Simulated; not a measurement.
# LiVS2: parallel and opposed starts, part 2 of 2

Does LiVS2 prefer parallel or opposed moments?

Plane-wave spin-polarised DFT; first run at PBE with U = 3.2 eV on V d; each input names its own settings.

So far, largest site moment (μB): step 2 (order 1, typed as ferro +) 1.76; step 3 (run 2 (antiferro q=(0,1/2,0) +−)) 1.70.

## Step 4: Run 3 (antiferro q=(0,0,1/2) +−)

Level of this step: PBE with U = 3.2 eV on V d; plane-wave spin-polarised DFT, collinear, PAW, self-consistent single point; PAW set soft_1.

The density is converged from the given moments; the state reached depends on that start.

To compare like with like, the orbital state of the lowest run so far is carried over.

The cell is doubled to 8 atoms to hold this order.

This run holds the same structure in another cell (b 6.761 → 3.380 Å, c 6.138 → 12.276 Å).

The input, input.yaml:

```yaml
crystal:
  lattice:
    - [3.3803, 0.0, 0.0]
    - [-1.69015, 2.9274256724, 0.0]
    - [0.0, 0.0, 12.2762]
  atoms:
    - { symbol: Li, position: [0.0, 0.0, 0.25] }
    - { symbol: Li, position: [0.0, 0.0, 0.75] }
    - { symbol: V, position: [0.0, 0.0, 0.0], spin: 2.0 }
    - { symbol: V, position: [0.0, 0.0, 0.5], spin: -2.0 }
    - { symbol: S, position: [0.3333333333, 0.6666666667, 0.1175] }
    - { symbol: S, position: [0.3333333333, 0.6666666667, 0.6175] }
    - { symbol: S, position: [0.6666666667, 0.3333333333, 0.3825] }
    - { symbol: S, position: [0.6666666667, 0.3333333333, 0.8825] }
magnetization:
  spin_polarized: true
kpoints:
  mp_grid: { grid: [8, 8, 2] }
hamiltonian:
  xc: pbe
  hubbard:
    occupation_matrices:
      a1_more:
        matrix:
          - [0.1799, 0.0, -0.0967, 0.1503, 0.0]
          - [0.0, 0.6215, 0.0, 0.0, -0.2994]
          - [-0.0967, 0.0, 0.5821, -0.2823, 0.0]
          - [0.1503, 0.0, -0.2823, 0.6937, 0.0]
          - [0.0, -0.2994, 0.0, 0.0, 0.7205]
      a1_less:
        matrix:
          - [0.0971, 0.0, -0.0066, -0.0073, 0.0]
          - [0.0, 0.2329, 0.0, 0.0, 0.0946]
          - [-0.0066, 0.0, 0.212, 0.0903, 0.0]
          - [-0.0073, 0.0, 0.0903, 0.1237, 0.0]
          - [0.0, 0.0946, 0.0, 0.0, 0.119]
    sites:
      - { site: 2, l: d, u_eff: 3.2, starting_ns: [{ spin: up, occupation_matrix: a1_more }, { spin: down, occupation_matrix: a1_less }] }
      - { site: 3, l: d, u_eff: 3.2, starting_ns: [{ spin: up, occupation_matrix: a1_less }, { spin: down, occupation_matrix: a1_more }] }
    projectors: ortho-atomic
  pseudopotentials: { kind: paw, paw: { folder: soft_1 } }
scf:
  occupations: { method: fermi_dirac, width: 0.05 }
  lower_state_search: "off"
checkpoint:
  write: ground.run
  compress: false
  write_wavefunctions: false
  write_every: 100000
```

Launch:

```sh
dft run input.yaml --threads 4 --pin off --max-ram 8192MiB --backend cpu --events-out ev --progress --plain --runs-dir out
```

Numbers of over 12 decimals in the logs are rounded to 6 here.

Output:

```text
Warning: crystal.symmetry: narrowed to the stabiliser of the occupation matrices — unitary ops 12 → 4, anti-unitary 12 → 4; lowered by the specified shells (site 2, l: d), (site 3, l: d); largest admitted image defect 2.2e-16, smallest excluded 2.3e-1 — at a splitting's scale: the group the occupation matrices' own texture admits
[...]
Crystal: 8 atoms, lattice volume = 121.480 Å³
[...]
Free energy (F): -9846.520919 eV
[...]
Internal energy: -9846.520904 eV  (E = F + TS)
E sigma→0 (E₀):  -9846.520911 eV
Entropy (-TS):   -0.000015 eV (-0.002 meV/atom)
Fermi energy:    8.916123 eV
[...]
--- Specified on-site occupations, and those of the state reported ---
  electrons in the specified blocks: 7.1648 specified, 7.1578 found
[...]
Occupation matrices written to <dir>
[key lines of the parts left out:]
SCF converged after 16 iterations
Magnetization: 0.0000 μB (28.0000 up, 28.0000 down)
```

Run time: 1.5 s. Hardware: 4 threads of AMD EPYC 9R45, shared host; peak memory 0.68 GiB; 5.3 s of CPU time.

Site moment by atom:

| atom | site moment (μB) |
| --- | --- |
| Li1 | 0.00 |
| Li2 | 0.00 |
| V3 | 1.76 |
| V4 | -1.76 |
| S5 | -0.04 |
| S6 | 0.04 |
| S7 | 0.04 |
| S8 | -0.04 |

The run ends antiferromagnetic, with moments up to 1.76 μB, 0.0719 meV an atom above the first run in free energy.

## Step 5: Run 4 (ferro +)

The density is converged from the given moments; the state reached depends on that start.

An open shell under U can end in several orbital states, so this order is run again from the occupation matrices of the lowest run so far.

The input, input.yaml:

```yaml
crystal:
  lattice:
    - [3.3803, 0.0, 0.0]
    - [-1.69015, 2.9274256724, 0.0]
    - [0.0, 0.0, 6.1381]
  atoms:
    - { symbol: Li, position: [0.0, 0.0, 0.5] }
    - { symbol: V, position: [0.0, 0.0, 0.0], spin: 2.0 }
    - { symbol: S, position: [0.3333333333, 0.6666666667, 0.235] }
    - { symbol: S, position: [0.6666666667, 0.3333333333, 0.765] }
magnetization:
  spin_polarized: true
kpoints:
  mp_grid: { grid: [8, 8, 4] }
hamiltonian:
  xc: pbe
  hubbard:
    occupation_matrices:
      a1_more:
        matrix:
          - [0.1799, 0.0, -0.0967, 0.1503, 0.0]
          - [0.0, 0.6215, 0.0, 0.0, -0.2994]
          - [-0.0967, 0.0, 0.5821, -0.2823, 0.0]
          - [0.1503, 0.0, -0.2823, 0.6937, 0.0]
          - [0.0, -0.2994, 0.0, 0.0, 0.7205]
      a1_less:
        matrix:
          - [0.0971, 0.0, -0.0066, -0.0073, 0.0]
          - [0.0, 0.2329, 0.0, 0.0, 0.0946]
          - [-0.0066, 0.0, 0.212, 0.0903, 0.0]
          - [-0.0073, 0.0, 0.0903, 0.1237, 0.0]
          - [0.0, 0.0946, 0.0, 0.0, 0.119]
    sites:
      - { site: 1, l: d, u_eff: 3.2, starting_ns: [{ spin: up, occupation_matrix: a1_more }, { spin: down, occupation_matrix: a1_less }] }
    projectors: ortho-atomic
  pseudopotentials: { kind: paw, paw: { folder: soft_1 } }
scf:
  occupations: { method: fermi_dirac, width: 0.05 }
  lower_state_search: "off"
checkpoint:
  write: ground.run
  compress: false
  write_wavefunctions: false
  write_every: 100000
```

Output:

```text
[...]
Crystal: 4 atoms, lattice volume = 60.740 Å³
Basis set: ecut = 420 eV, 1185 PW (Γ)
Bands: 19, of which v1, the nominal top of the filled ones, is band 14 counted from 1 (13 counted from 0)
Symmetry: 4 space group operations
k-points: 78 of 256
[...]
Starting moments: Σ|m| = 2 μB on 1 of 4 sites
[...]
Free energy (F): -4923.260747 eV
[...]
Internal energy: -4923.260712 eV  (E = F + TS)
E sigma→0 (E₀):  -4923.260729 eV
Entropy (-TS):   -0.000035 eV (-0.009 meV/atom)
Fermi energy:    8.838748 eV
[...]
--- Specified on-site occupations, and those of the state reported ---
  electrons in the specified blocks: 3.5824 specified, 3.5789 found
[...]
Occupation matrices written to <dir>
[key lines of the parts left out:]
SCF converged after 17 iterations
Magnetization: 2.0000 μB (15.0000 up, 13.0000 down)
```

Elapsed: 1.4 s, on 4 threads; peak memory 0.49 GiB.

The run ends ferromagnetic, with moments up to 1.76 μB.

It ends on the same state as the earlier run of this order.

## Step 6: The states side by side

Lowest of the starts tried; no proof of the ground state. Ranking, by row:

| typed order | final state | order kept | energy over the lowest (meV an atom) | energy (meV a magnetic atom) | largest moment (μB) | net moment (μB a cell) | atoms |
| --- | --- | --- | --- | --- | --- | --- | --- |
| antiferro q=(0,1/2,0) +- | antiferromagnetic | yes | 0 | 0 | 1.699 | 0 | 8 |
| ferro + | ferromagnetic | yes | 7.599 | 30.39 | 1.76 | 2 | 4 |
| antiferro q=(0,0,1/2) +- | antiferromagnetic | yes | 7.671 | 30.68 | 1.757 | 0 | 8 |

## Step 7: Check by the couplings

Couplings from a run on the lowest state (constrained moments), for some of the shells:

| pair | distance (Å) | mean J (meV) | range within the shell (meV) |
| --- | --- | --- | --- |
| V–V | 3.38 | -2.08 | 5.1 |
| V–V | 5.85 | -0.411 | 0.033 |
| V–V | 6.14 | -0.155 | 0 |
| V–V | 6.76 | -0.578 | 0.18 |
| V–V | 7.01 | 0.0555 | 0.036 |
| V–V | 8.48 | -0.0179 | 0.062 |
| V–V | 8.94 | -0.0204 | 0.047 |
| V–V | 9.13 | 0.00588 | 0.0093 |

With E = −Σ J e·e over ordered pairs, summed pair by pair out to 11.71 Å, the orders cost (meV a magnetic atom):

| typed order | self-consistent | from the couplings |
| --- | --- | --- |
| antiferro q=(0,1/2,0) +- | 0.0 | 0.0 |
| ferro + | 30.4 | 34.0 |
| antiferro q=(0,0,1/2) +- | 30.7 | 34.5 |

## Step 8: Results

- lowest state found: antiferromagnetic (typed antiferro q=(0,1/2,0) +−)
- largest site moment in that state: 1.70 μB
- net moment a cell in that state: 0 μB
- next state: ferromagnetic, 30.4 meV a magnetic atom higher

Of the runs that finished, the antiferromagnetic state from the start «antiferro q=(0,1/2,0) +−» lies lowest, with moments up to 1.70 μB, 30 meV a magnetic atom below the next, a ferromagnetic state. The moments on V change by no more than 4 % between the orders, so they keep their size. A coupling run on the lowest state with moments reads a negative rotation (-0.42 meV a cell at q = (0.00, 0.00, -0.50) of its cell, a point of a coarse mesh), so another order, collinear or not, may lie lower; for orders in the ranking the self-consistent energies outweigh this reading. The couplings rank the orders as the self-consistent runs do; the largest miss is 3.78 meV, on an order at 30.7 meV.

Caveats: Only the starts of this study were tried; further patterns, canted and longer-period orders are not in the ranking. The cell is a database entry; whether it is the phase that this substance takes at low temperature was not checked, so the results belong to this structure alone. The program's own search for lower states was off in the run that this rests on.

[Logs and program files are shortened in this print: banners, set-up blocks, solver, clock and traceback lines can be left out without a mark of their own.]

[Logs are printed without paths, hosts, clocks, repeated set-up lines and the standing remarks that a program may print on its own settings, such as how far it seeks lower states.]

[Hosts, paths, dates, database ids (printed as entryN), source tags and the programs' standing remarks are cut or masked in the printed files.]

[Where a cell is said to come from a database of computed structures, the database is the Materials Project.]
